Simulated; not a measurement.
# Simulated XPS, UPS and emission spectra of ZrO2, part 2 of 3

Wanted: projected DOS of ZrO2, weighted into photoemission and X-ray emission spectra, at several levels of theory.

DFT, r2SCAN, plane-wave PAW, default files, scalar-relativistic (the session's first sound run).

So far. Step 2 (Self-consistent run, DOS and bands): At this level the gap is 4.40 eV on the path.

## Step 3: With spin–orbit coupling

This step: DFT, r2SCAN, plane-wave PAW, default files, with spin-orbit coupling.

Spin–orbit coupling splits and shifts levels of heavy atoms, so the bands are solved again with spinors.

input.yaml

```yaml
crystal:
  lattice:
    - [5.26, 0.0, 0.0]
    - [0.0, 5.068, 0.0]
    - [0.0, 0.0, 5.077]
  atoms:
    - { symbol: Zr, position: [0.53, 0.733, 0.25] }
    - { symbol: Zr, position: [0.47, 0.267, 0.75] }
    - { symbol: Zr, position: [0.03, 0.267, 0.25] }
    - { symbol: Zr, position: [0.97, 0.733, 0.75] }
    - { symbol: O, position: [0.729, 0.463, 0.5] }
    - { symbol: O, position: [0.271, 0.537, 0.0] }
    - { symbol: O, position: [0.229, 0.537, 0.5] }
    - { symbol: O, position: [0.771, 0.463, 0.0] }
    - { symbol: O, position: [0.861, 0.932, 0.394] }
    - { symbol: O, position: [0.139, 0.068, 0.894] }
    - { symbol: O, position: [0.361, 0.068, 0.394] }
    - { symbol: O, position: [0.639, 0.932, 0.894] }
kpoints:
  mp_grid: { grid: [4, 6, 6] }
  band_path:
    path:
      - [0.0, 0.0, 0.0]
      - [0.5, 0.0, 0.0]
      - [0.5, 0.5, 0.0]
      - [0.0, 0.5, 0.0]
      - [0.0, 0.0, 0.0]
      - [0.0, 0.0, 0.5]
      - [0.5, 0.0, 0.5]
      - [0.5, 0.5, 0.5]
      - [0.0, 0.5, 0.5]
      - [0.0, 0.0, 0.5]
    npoints: 10
scf:
  occupations: { method: fermi_dirac, width: 0.02 }
  n_extra_bands: 56
hamiltonian:
  xc: r2scan
  pseudopotentials: { kind: paw_fr }
output:
  forces: true
  stress: true
  dos:
    projected: true
    de: 0.05
    e_range: [-28, 12]
    nscf_kmesh: { grid: [8, 8, 8] }
    method: { smearing: { sigma: 0.08, scheme: gaussian } }
  fatbands: true
magnetization:
  noncollinear: true
  spin_orbit: true
```

On the command line:

```bash
> dft run input.yaml --threads 4 --pin off --max-ram 12288MiB --backend cpu --events-out ev --progress --plain --runs-dir out
```

Numbers of over 12 decimals in the logs are rounded to 6 here.

Output:

```text
[...]
non-collinear run that drives no moment, with spin-orbit: no starting moment large enough to seed its density (crystal.atoms[].spin), no starting occupations that ask for one, no magnetisation constraint and no magnetic field, so the semilocal B_xc is pinned to zero
Crystal: 12 atoms, lattice volume = 135.341 Å³
Basis set: ecut = 500 eV, 3447 PW (Γ), exchange–correlation on 160×160×160 points (64 copies of the dense FFT grid, shifted against one another)
Bands: 152, of which v1, the nominal top of the filled ones, is band 96 counted from 1 (95 counted from 0)
Symmetry: 4 space group operations + 4 with time reversal
[...]
k-points: 48 of 144 (time reversal used)
Projection manifold: j_resolved (fully-relativistic pseudo-atomic orbitals)
[...]
SCF iter   1: F=—  HF=-21331.768619 eV  |F-HF|=—  |Δ(HF+E_count)|=         —  Δρ=6.45e-2  dr2=5.53e0  dr2_τ=3.17e-1  dr2_m=0.00e0 (ungated)  ethr=3.10e-3  |M|=0.00e0 ∫|m|=0.00e0 μB  |m|>n=0.0e0 m-floor=0.0e0 τ_xc=0.0e0  β_m=0.30  ⟨swp⟩=6.0  Hψ=34471  notcnv=0  defer=569
[...]
spin=Noncollinear: Resta preconditioning applied to the charge; magnetization (m_x, m_y, m_z) channels mix plain (no charge-response kernel on spin).
SCF iter   2: F=—  HF=-21331.793293 eV  |F-HF|=—  |Δ(HF+E_count)|=   2.47e-2  Δρ=4.33e-2  dr2=2.03e0  dr2_τ=4.16e-2  dr2_m=0.00e0 (ungated)  ethr=3.10e-3  |M|=0.00e0 ∫|m|=0.00e0 μB  |m|>n=0.0e0 m-floor=0.0e0 τ_xc=0.0e0  β_m=0.49  ⟨swp⟩=3.0  Hψ=11820  notcnv=0  defer=2340
[...]
SCF iter   8: F=-21332.358839 eV  HF=-21332.358839 eV  |F-HF|=5.70e-8  |Δ(HF+E_count)|=   2.11e-6  Δρ=8.49e-6  dr2=5.97e-8  dr2_τ=2.13e-9  dr2_m=0.00e0 (ungated)  ethr=1.04e-10  |M|=0.00e0 ∫|m|=0.00e0 μB  |m|>n=0.0e0 m-floor=0.0e0 τ_xc=0.0e0  ⟨swp⟩=10.9  Hψ=43295  notcnv=0
SCF 1 converged in 8 iterations: F = -21332.358839 eV  dr2 = 5.97e-8
[...]
NSCF: frozen V_eff on 91 k-points
[...]
SCF converged after 8 iterations
Magnetization: |M| = 0.0000 μB,  M = (+0.0000, +0.0000, +0.0000) μB
Absolute magnetization: 0.0000 μB (∫|m|)
  site 0: m = (+0.0000, +0.0000, +0.0000) μB, |m| = 0.0000 μB  (R = 0.85 Å)
  site 1: m = (+0.0000, +0.0000, +0.0000) μB, |m| = 0.0000 μB  (R = 0.85 Å)
  site 2: m = (+0.0000, +0.0000, +0.0000) μB, |m| = 0.0000 μB  (R = 0.85 Å)
  site 3: m = (+0.0000, +0.0000, +0.0000) μB, |m| = 0.0000 μB  (R = 0.85 Å)
  site 4: m = (+0.0000, +0.0000, +0.0000) μB, |m| = 0.0000 μB  (R = 0.87 Å)
  site 5: m = (+0.0000, +0.0000, +0.0000) μB, |m| = 0.0000 μB  (R = 0.87 Å)
  site 6: m = (+0.0000, +0.0000, +0.0000) μB, |m| = 0.0000 μB  (R = 0.87 Å)
  site 7: m = (+0.0000, +0.0000, +0.0000) μB, |m| = 0.0000 μB  (R = 0.87 Å)
  site 8: m = (+0.0000, +0.0000, +0.0000) μB, |m| = 0.0000 μB  (R = 0.85 Å)
  site 9: m = (+0.0000, +0.0000, +0.0000) μB, |m| = 0.0000 μB  (R = 0.85 Å)
  site 10: m = (+0.0000, +0.0000, +0.0000) μB, |m| = 0.0000 μB  (R = 0.85 Å)
  site 11: m = (+0.0000, +0.0000, +0.0000) μB, |m| = 0.0000 μB  (R = 0.85 Å)
Free energy (F): -21332.358839 eV
[...]
Internal energy: -21332.358839 eV  (E = F + TS)
E sigma→0 (E₀):  -21332.358839 eV
Fermi energy:    13.139777 eV
[...]
--- Forces (eV/Å), atoms counted from 1 ---
  atom   1  Zr    -0.00136441     0.19456425     0.11880182
  atom   2  Zr     0.00136441    -0.19456425     0.11880182
  atom   3  Zr    -0.00136441    -0.19456425     0.11880182
  atom   4  Zr     0.00136441     0.19456425     0.11880182
  atom   5  O      0.06989408     0.02429779    -0.09008334
  atom   6  O     -0.06989408    -0.02429779    -0.09008334
  atom   7  O      0.06989408    -0.02429779    -0.09008334
  atom   8  O     -0.06989408     0.02429779    -0.09008334
  atom   9  O      0.18785398     0.12908402    -0.02874136
  atom  10  O     -0.18785398    -0.12908402    -0.02874136
  atom  11  O      0.18785398    -0.12908402    -0.02874136
  atom  12  O     -0.18785398     0.12908402    -0.02874136
  max |Σ_I F_I| component: 9.15e-5 eV/Å
--- Stress (GPa, compression-positive) ---
        2.996812       0.000000       0.000000
        0.000000       1.694601       0.000000
        0.000000       0.000000       2.889555
  P = ⅓ Tr σ = 2.5270 GPa (25.270 kbar)
--- Band table (eV; the first three rows and the last of 48) ---
  k-point 0: bands = [... 92 lower, 10.8211, 10.8211, 10.9600, 10.9600, 15.8760, 15.8760, 15.9150, 15.9150, ... 52 higher]
  k-point 1: bands = [... 92 lower, 10.7804, 10.7804, 10.8917, 10.8917, 15.7464, 15.7464, 15.8806, 15.8806, ... 52 higher]
  k-point 2: bands = [... 92 lower, 10.7096, 10.7096, 10.7687, 10.7687, 15.5301, 15.5301, 15.7966, 15.7966, ... 52 higher]
  k-point 47: bands = [... 92 lower, 10.1165, 10.1165, 10.1182, 10.1182, 15.5372, 15.5372, 15.5500, 15.5500, ... 52 higher]
```

The job ended after 8.1 min (4 threads of Intel Xeon Platinum 8488C (Sapphire Rapids), shared host; peak memory 4 GiB; 32 min of CPU time).

Numbers from this step:

| Quantity | Value |
| --- | --- |
| free energy | -21332.3588 eV |
| pressure | 2.527 GPa |
| gap on the k-mesh | 4.388 eV |
| share of occupied states in no projected shell | 0.0056 of the occupied states in the window |
| gap on the path | 4.400 eV |
| least direct gap on the path | 4.511 eV |

Electronic bands along the path, in eV, zero at the valence-band maximum; v1 is the highest filled band, c1 the lowest empty one:

| point | v4 | v3 | v2 | v1 | c1 | c2 | c3 | c4 |
| --- | --- | --- | --- | --- | --- | --- | --- | --- |
| Γ | -0.14 | -0.14 | 0.00 | 0.00 | 4.92 | 4.92 | 4.96 | 4.96 |
| halfway | -0.39 | -0.38 | -0.28 | -0.28 | 4.98 | 4.99 | 5.03 | 5.04 |
| X | -0.46 | -0.46 | -0.45 | -0.45 | 5.08 | 5.08 | 5.08 | 5.08 |
| halfway | -0.52 | -0.52 | -0.50 | -0.50 | 4.84 | 4.84 | 4.86 | 4.86 |
| S | -0.51 | -0.51 | -0.49 | -0.49 | 4.71 | 4.71 | 4.73 | 4.73 |
| halfway | -0.44 | -0.44 | -0.24 | -0.22 | 4.53 | 4.53 | 4.80 | 4.81 |
| Y | -0.19 | -0.19 | -0.12 | -0.12 | 4.40 | 4.40 | 4.83 | 4.83 |
| halfway | -0.20 | -0.20 | -0.07 | -0.07 | 4.68 | 4.68 | 5.03 | 5.03 |
| Γ | -0.14 | -0.14 | 0.00 | 0.00 | 4.92 | 4.92 | 4.96 | 4.96 |
| halfway | -0.22 | -0.22 | -0.13 | -0.13 | 4.67 | 4.67 | 4.93 | 4.93 |
| Z | -0.26 | -0.26 | -0.26 | -0.26 | 4.56 | 4.56 | 4.56 | 4.56 |
| halfway | -0.45 | -0.45 | -0.45 | -0.45 | 4.67 | 4.67 | 4.70 | 4.70 |
| U | -0.72 | -0.72 | -0.72 | -0.72 | 4.99 | 4.99 | 5.02 | 5.02 |
| halfway | -0.59 | -0.59 | -0.59 | -0.59 | 4.63 | 4.63 | 4.65 | 4.65 |
| R | -0.84 | -0.84 | -0.84 | -0.84 | 4.58 | 4.58 | 4.59 | 4.59 |
| halfway | -0.54 | -0.54 | -0.53 | -0.53 | 4.43 | 4.43 | 4.45 | 4.45 |
| T | -0.39 | -0.39 | -0.39 | -0.39 | 4.48 | 4.48 | 4.48 | 4.48 |
| halfway | -0.30 | -0.30 | -0.28 | -0.28 | 4.44 | 4.44 | 4.47 | 4.47 |
| Z | -0.26 | -0.26 | -0.26 | -0.26 | 4.56 | 4.56 | 4.56 | 4.56 |

Of the projections kept (Zr d, O p, not projected), the largest for each band there; the rest of the weight can lie on other orbitals:

| point | v4 | v3 | v2 | v1 | c1 | c2 | c3 | c4 |
| --- | --- | --- | --- | --- | --- | --- | --- | --- |
| Γ | O p 0.96 | O p 0.96 | O p 0.98 | O p 0.98 | Zr d 0.94 | Zr d 0.94 | Zr d 0.86 | Zr d 0.86 |
| X | O p 0.96 | O p 0.96 | O p 0.96 | O p 0.96 | Zr d 0.89 | Zr d 0.89 | Zr d 0.89 | Zr d 0.89 |
| S | O p 0.94 | O p 0.94 | O p 0.94 | O p 0.94 | Zr d 0.82 | Zr d 0.82 | Zr d 0.82 | Zr d 0.82 |
| Y | O p 0.97 | O p 0.97 | O p 0.95 | O p 0.95 | Zr d 0.97 | Zr d 0.97 | Zr d 0.85 | Zr d 0.85 |
| Γ | O p 0.96 | O p 0.96 | O p 0.98 | O p 0.98 | Zr d 0.94 | Zr d 0.94 | Zr d 0.86 | Zr d 0.86 |
| Z | O p 0.95 | O p 0.95 | O p 0.95 | O p 0.95 | Zr d 0.88 | Zr d 0.88 | Zr d 0.88 | Zr d 0.88 |

The DOS has structure finer than the step of the table below, so its rows give means over 2 eV, whole bins alone (the curve runs from -25.8 to 14.1 eV). Peaks (eV: height): total -17.5: 16.4, -16.8: 19.0, -4.3: 13.6, -1.4: 13.0; O 2p -4.3: 9.47, -2.6: 8.01, -1.4: 11.5, -0.8: 11.9; Zr 4d 5.1: 9.34, 6.0: 9.31, 7.0: 6.04, 8.0: 7.00; Zr 5p* -1.4: 0.306, 8.0: 0.464, 12.1: 1.61, 12.7: 2.35; Zr 5s 11.4: 1.16, 11.8: 1.03, 12.1: 1.04, 12.6: 0.907.

* holds the states left over by the projection beside any projected weight of its own. The DOS by E, zero at the valence-band maximum; means over each step; values in states/eV/cell:

| E (eV) | total | O 2p | Zr 4d | Zr 5p* | Zr 5s | O 2s | Zr 4p |
| --- | --- | --- | --- | --- | --- | --- | --- |
| -20 | 0 | 0 | 0 | 0 | 0 | 0 | 0 |
| -18 | 4.36 | 0.0119 | 0.463 | 0 | 0.325 | 3.37 | 0.180 |
| -16 | 3.64 | 0.00693 | 0.289 | 0 | 0.0821 | 3.01 | 0.244 |
| -14 | 0 | 0 | 0 | 0 | 0 | 0 | 0 |
| -12 | 0 | 0 | 0 | 0 | 0 | 0 | 0 |
| -10 | 0 | 0 | 0 | 0 | 0 | 0 | 0 |
| -8 | 0 | 0 | 0 | 0 | 0 | 0 | 0 |
| -6 | 0.296 | 0.202 | 0.0758 | 0.00257 | 0.0151 | 0.00122 | 0 |
| -4 | 9.14 | 6.66 | 2.07 | 0.139 | 0.212 | 0.0583 | 0 |
| -2 | 10.2 | 8.71 | 1.09 | 0.218 | 0.127 | 0.0834 | 0 |
| 0 | 4.34 | 4.04 | 0.191 | 0.0783 | 0.0127 | 0.0163 | 0 |
| 2 | 0 | 0 | 0 | 0 | 0 | 0 | 0 |
| 4 | 2.32 | 0.206 | 2.05 | 0.0369 | 0.0147 | 0.0215 | 0 |
| 6 | 8.11 | 0.971 | 6.59 | 0.226 | 0.0689 | 0.257 | 0 |
| 8 | 6.12 | 1.07 | 4.14 | 0.269 | 0.207 | 0.432 | 0 |
| 10 | 4.36 | 1.07 | 2.45 | 0.253 | 0.413 | 0.181 | 0 |
| 12 | 2.30 | 0.161 | 0.133 | 1.15 | 0.803 | 0.0616 | 0 |

Simulated valence spectra by photon energy, shown to 13 eV, since a deeper line would dwarf them at some energies; the 100 % can be that line's tail at the edge; this run's widths, added to any smearing of the DOS itself: Gaussian 0.3 eV, Lorentzian 0.1 eV. The intensity by binding energy, zero at the valence-band maximum; values in % of the maximum within 13 eV:

| binding energy (eV) | 21.2 eV | 150 eV | 400 eV | 1486.7 eV | 8047.8 eV |
| --- | --- | --- | --- | --- | --- |
| -1.0 | 0.880 | 1.03 | 0.806 | 0.582 | 0.658 |
| -0.5 | 1.73 | 2.06 | 1.54 | 1.02 | 1.04 |
| 0.0 | 14.2 | 17.6 | 12.0 | 6.53 | 5.16 |
| 0.5 | 71.6 | 87.6 | 61.0 | 35.0 | 28.1 |
| 1.0 | 79.4 | 93.9 | 69.6 | 44.7 | 40.3 |
| 1.5 | 86.8 | 99.5 | 77.9 | 54.6 | 52.2 |
| 2.0 | 84.7 | 93.6 | 78.2 | 60.0 | 62.3 |
| 2.5 | 70.7 | 76.5 | 67.0 | 55.0 | 66.5 |
| 3.0 | 68.2 | 72.0 | 65.5 | 56.2 | 72.2 |
| 3.5 | 72.9 | 71.5 | 71.2 | 65.5 | 76.4 |
| 4.0 | 81.6 | 74.4 | 81.3 | 79.6 | 84.9 |
| 4.5 | 89.7 | 78.6 | 89.7 | 90.1 | 92.7 |
| 5.0 | 38.7 | 34.3 | 38.9 | 39.5 | 50.3 |
| 5.5 | 3.30 | 3.01 | 3.34 | 3.37 | 4.32 |
| 6.0 | 1.15 | 1.10 | 1.19 | 1.19 | 1.58 |
| 6.5 | 0.684 | 0.684 | 0.733 | 0.754 | 1.09 |
| 7.0 | 0.469 | 0.488 | 0.527 | 0.562 | 0.889 |
| 7.5 | 0.347 | 0.377 | 0.415 | 0.463 | 0.801 |
| 8.0 | 0.270 | 0.307 | 0.347 | 0.407 | 0.767 |
| 8.5 | 0.217 | 0.261 | 0.306 | 0.378 | 0.767 |
| 9.0 | 0.178 | 0.230 | 0.280 | 0.367 | 0.793 |
| 9.5 | 0.150 | 0.209 | 0.267 | 0.368 | 0.840 |
| 10.0 | 0.128 | 0.196 | 0.263 | 0.381 | 0.910 |
| 10.5 | 0.110 | 0.189 | 0.267 | 0.406 | 1.01 |
| 11.0 | 0.0964 | 0.189 | 0.281 | 0.444 | 1.13 |
| 11.5 | - | 0.194 | 0.304 | 0.498 | 1.30 |
| 12.0 | - | 0.207 | 0.339 | 0.573 | 1.52 |
| 12.5 | - | 0.229 | 0.392 | 0.677 | 1.82 |

Maxima picked by a test of local sharpness, so broad peaks and shoulders can be missing; peaks within 0.45 eV of a curve's cut are left out. Valence peaks, by row:

| photon energy (eV) | binding energy (eV) | height (% of the maximum within 13 eV) | main shell | its share (%) |
| --- | --- | --- | --- | --- |
| 21.2 | 4.277 | 100 | O 2p | 58.48 |
| 21.2 | 2.727 | 72.14 | O 2p | 75.91 |
| 21.2 | 1.977 | 84.8 | O 2p | 79.88 |
| 21.2 | 1.477 | 87.07 | O 2p | 84.25 |
| 21.2 | 0.8269 | 82.94 | O 2p | 89.32 |
| 150 | 17.58 | 145.1 | O 2s | 94.67 |
| 150 | 16.78 | 188 | O 2s | 95.28 |
| 150 | 4.277 | 87.84 | O 2p | 86.35 |
| 150 | 3.377 | 71.79 | O 2p | 89.94 |
| 150 | 2.727 | 77.43 | O 2p | 91.74 |
| 150 | 1.427 | 100 | O 2p | 95.27 |
| 150 | 0.7769 | 99.53 | O 2p | 96.9 |
| 400 | 17.58 | 290.9 | O 2s | 87.47 |
| 400 | 16.78 | 376.1 | O 2s | 88.23 |
| 400 | 4.277 | 100 | Zr 4d | 50.84 |
| 400 | 2.777 | 68.9 | O 2p | 63.51 |
| 400 | 2.027 | 78.21 | O 2p | 68.95 |
| 400 | 1.477 | 78.06 | O 2p | 75.33 |
| 400 | 0.8269 | 71.98 | O 2p | 82.5 |
| 1487 | 17.58 | 513.5 | O 2s | 82.63 |
| 1487 | 16.78 | 690.6 | O 2s | 80.13 |
| 1487 | 4.277 | 100 | Zr 4d | 74.81 |
| 1487 | 2.777 | 57.95 | Zr 4d | 54.35 |
| 1487 | 2.127 | 60.64 | Zr 4d | 51.93 |
| 8048 | 17.58 | 1336 | O 2s | 78.74 |
| 8048 | 16.78 | 1879 | O 2s | 73.01 |
| 8048 | 4.327 | 100 | Zr 4d | 56.27 |
| 8048 | 2.827 | 74.52 | Zr 5s | 36.9 |
| 8048 | 2.227 | 67.04 | Zr 4d | 35 |

Spectra as before, but with a recipe of its own (widths, and in some runs the light), which changes peak heights and what is resolved: Gaussian 0.3 eV, Lorentzian 0.1 eV plus 0 times the binding energy, unpolarised light, analyser at 90°, Fermi edge at 77 K; some photon energies differ too.

Side by side:

| quantity | this run | base run | difference |
| --- | --- | --- | --- |
| gap on the path (eV) | 4.4004 | 4.3993 | 0.00110 |
| least direct gap on the path (eV) | 4.5114 | 4.5167 | -0.00530 |
| gap on the k-mesh (eV) | 4.3877 | 4.3953 | -0.00755 |

## Step 4: With LDA

This step: DFT, LDA, plane-wave PAW, default files, scalar-relativistic.

The run is repeated with LDA on the same cell, to see how much the levels hang on the functional.

Edit input.yaml of step 3 so:

```diff
@@ -35,6 +35,6 @@
   occupations: { method: fermi_dirac, width: 0.02 }
-  n_extra_bands: 56
+  n_extra_bands: 28
 hamiltonian:
-  xc: r2scan
-  pseudopotentials: { kind: paw_fr }
+  xc: lda
+  pseudopotentials: { kind: paw }
 output:
@@ -47,6 +47,2 @@
     nscf_kmesh: { grid: [8, 8, 8] }
-    method: { smearing: { sigma: 0.08, scheme: gaussian } }
   fatbands: true
-magnetization:
-  noncollinear: true
-  spin_orbit: true
```

Output:

```text
[...]
Crystal: 12 atoms, lattice volume = 135.341 Å³
Basis set: ecut = 420 eV, 2629 PW (Γ)
Bands: 76, of which v1, the nominal top of the filled ones, is band 48 counted from 1 (47 counted from 0)
Symmetry: 4 space group operations
[...]
k-points: 48 of 144 (time reversal used)
[...]
SCF iter   1: F=—  HF=-20774.436675 eV  |F-HF|=—  |Δ(HF+E_count)|=         —  Δρ=1.88e-2  dr2=4.27e-1  ethr=1.77e-3  ⟨swp⟩=6.0  Hψ=14554  notcnv=0  defer=440
[...]
SCF iter   6: F=-20774.334129 eV  HF=-20774.334129 eV  |F-HF|=5.57e-8  |Δ(HF+E_count)|=   3.09e-7  Δρ=7.56e-6  dr2=9.55e-8  ethr=1.04e-10  ⟨swp⟩=10.1  Hψ=18766  notcnv=0
SCF 1 converged in 6 iterations: F = -20774.334129 eV  dr2 = 9.55e-8
[...]
SCF converged after 6 iterations
Free energy (F): -20774.334129 eV
[...]
Internal energy: -20774.334129 eV  (E = F + TS)
E sigma→0 (E₀):  -20774.334129 eV
Fermi energy:    12.796262 eV
[...]
--- Forces (eV/Å), atoms counted from 1 ---
  atom   1  Zr     0.08420077     0.15074576     0.12392584
  atom   2  Zr    -0.08420077    -0.15074576     0.12392584
  atom   3  Zr     0.08420077    -0.15074576     0.12392584
  atom   4  Zr    -0.08420077     0.15074576     0.12392584
  atom   5  O      0.04862011     0.09369734    -0.13073649
  atom   6  O     -0.04862011    -0.09369734    -0.13073649
  atom   7  O      0.04862011    -0.09369734    -0.13073649
  atom   8  O     -0.04862011     0.09369734    -0.13073649
  atom   9  O      0.14897689     0.11275984     0.00681398
  atom  10  O     -0.14897689    -0.11275984     0.00681398
  atom  11  O      0.14897689    -0.11275984     0.00681398
  atom  12  O     -0.14897689     0.11275984     0.00681398
  max |Σ_I F_I| component: 1.33e-5 eV/Å
--- Stress (GPa, compression-positive) ---
       -5.996070       0.000000       0.000000
        0.000000      -7.209914       0.000000
        0.000000       0.000000      -5.959368
  P = ⅓ Tr σ = -6.3885 GPa (-63.885 kbar)
--- Band table (eV; the first three rows and the last of 48) ---
  k-point 0: bands = [... 44 lower, 10.1220, 10.6204, 10.7808, 10.9233, 15.2255, 15.2485, 15.4691, 15.7906, ... 24 higher]
  k-point 1: bands = [... 44 lower, 9.9996, 10.5815, 10.7389, 10.8523, 15.1016, 15.2229, 15.4476, 15.7107, ... 24 higher]
  k-point 2: bands = [... 44 lower, 10.3020, 10.5750, 10.6645, 10.7265, 14.8911, 15.1512, 15.2625, 15.5376, ... 24 higher]
  k-point 47: bands = [... 44 lower, 10.0684, 10.0684, 10.0684, 10.0684, 14.8955, 14.8955, 14.8955, 14.8955, ... 24 higher]
```

Run time: 40 s. Hardware: 4 threads; peak memory 1 GiB; 2.6 min of CPU time.

Numbers from this step:

```
free energy                                    : -20774.3341 eV
Fermi energy                                   : 12.80 eV
pressure                                       : -6.388 GPa
gap on the k-mesh                              : 3.776 eV
share of occupied states in no projected shell : 0.0043 of the occupied states in the window
gap on the path                                : 3.782 eV
least direct gap on the path                   : 3.903 eV
```

Electronic bands along the path, in eV, zero at the valence-band maximum; v1 is the highest filled band, c1 the lowest empty one:

| point | v4 | v3 | v2 | v1 | c1 | c2 | c3 | c4 |
| --- | --- | --- | --- | --- | --- | --- | --- | --- |
| Γ | -0.80 | -0.30 | -0.14 | 0.00 | 4.30 | 4.33 | 4.55 | 4.87 |
| halfway | -0.71 | -0.55 | -0.38 | -0.28 | 4.37 | 4.41 | 4.69 | 4.85 |
| X | -0.69 | -0.69 | -0.45 | -0.45 | 4.46 | 4.46 | 4.86 | 4.86 |
| halfway | -0.68 | -0.68 | -0.51 | -0.51 | 4.25 | 4.25 | 4.65 | 4.65 |
| S | -0.76 | -0.76 | -0.50 | -0.50 | 4.12 | 4.12 | 4.38 | 4.38 |
| halfway | -0.77 | -0.72 | -0.44 | -0.23 | 3.92 | 4.22 | 4.23 | 4.75 |
| Y | -0.76 | -0.42 | -0.19 | -0.13 | 3.78 | 4.22 | 4.34 | 4.84 |
| halfway | -0.78 | -0.62 | -0.22 | -0.07 | 4.07 | 4.42 | 4.53 | 4.56 |
| Γ | -0.80 | -0.30 | -0.14 | 0.00 | 4.30 | 4.33 | 4.55 | 4.87 |
| halfway | -0.80 | -0.35 | -0.22 | -0.14 | 4.06 | 4.31 | 4.41 | 4.71 |
| Z | -0.40 | -0.40 | -0.27 | -0.27 | 3.95 | 3.95 | 4.45 | 4.45 |
| halfway | -0.50 | -0.50 | -0.46 | -0.46 | 4.08 | 4.08 | 4.59 | 4.59 |
| U | -0.73 | -0.73 | -0.73 | -0.73 | 4.42 | 4.42 | 4.42 | 4.42 |
| halfway | -0.86 | -0.86 | -0.59 | -0.59 | 4.03 | 4.03 | 4.45 | 4.45 |
| R | -0.85 | -0.85 | -0.85 | -0.85 | 3.97 | 3.97 | 3.97 | 3.97 |
| halfway | -0.92 | -0.92 | -0.54 | -0.54 | 3.83 | 3.83 | 4.13 | 4.13 |
| T | -0.96 | -0.96 | -0.39 | -0.39 | 3.87 | 3.87 | 4.17 | 4.17 |
| halfway | -0.71 | -0.71 | -0.29 | -0.29 | 3.84 | 3.84 | 4.39 | 4.39 |
| Z | -0.40 | -0.40 | -0.27 | -0.27 | 3.95 | 3.95 | 4.45 | 4.45 |

Of the projections kept (Zr s, Zr d, O s, O p, not projected), the largest for each band there; the rest of the weight can lie on other orbitals:

| point | v4 | v3 | v2 | v1 | c1 | c2 | c3 | c4 |
| --- | --- | --- | --- | --- | --- | --- | --- | --- |
| Γ | O p 0.87 | O p 0.97 | O p 0.96 | O p 0.98 | Zr d 0.96 | Zr d 0.82 | Zr d 0.90 | Zr d 0.97 |
| X | O p 0.91 | O p 0.91 | O p 0.96 | O p 0.96 | Zr d 0.88 | Zr d 0.88 | Zr d 0.81 | Zr d 0.81 |
| S | O p 0.92 | O p 0.92 | O p 0.93 | O p 0.93 | Zr d 0.80 | Zr d 0.80 | Zr d 0.87 | Zr d 0.87 |
| Y | O p 0.96 | O p 0.95 | O p 0.97 | O p 0.95 | Zr d 0.96 | Zr d 0.84 | Zr d 0.84 | Zr d 0.76 |
| Γ | O p 0.87 | O p 0.97 | O p 0.96 | O p 0.98 | Zr d 0.96 | Zr d 0.82 | Zr d 0.90 | Zr d 0.97 |
| Z | O p 0.95 | O p 0.95 | O p 0.94 | O p 0.94 | Zr d 0.87 | Zr d 0.87 | Zr d 0.93 | Zr d 0.93 |

Side by side:

| quantity | this run | base run | difference |
| --- | --- | --- | --- |
| gap on the path (eV) | 3.7817 | 4.3993 | -0.618 |
| least direct gap on the path (eV) | 3.9033 | 4.5167 | -0.613 |
| gap on the k-mesh (eV) | 3.7756 | 4.3953 | -0.620 |

The two runs differ clearly in the gap on the k-mesh: 3.78 eV against 4.40 eV.

At this level the gap is 3.78 eV on the path.

[end of part 2 of 3]

[Logs are printed without paths, hosts, clocks, repeated set-up lines and the standing remarks that a program may print on its own settings, such as how far it seeks lower states.]

[Hosts, paths, dates, database ids (printed as entryN), source tags and the programs' standing remarks are cut or masked in the printed files.]

[Maps of the electrostatic potential energy from the program leave out the sawtooth potential of an applied field or a dipole correction, so their vacuum need not be flat; work functions include it.]

[Peak lists hold at most the 14 tallest peaks of each spectrum; further lines can be left out.]
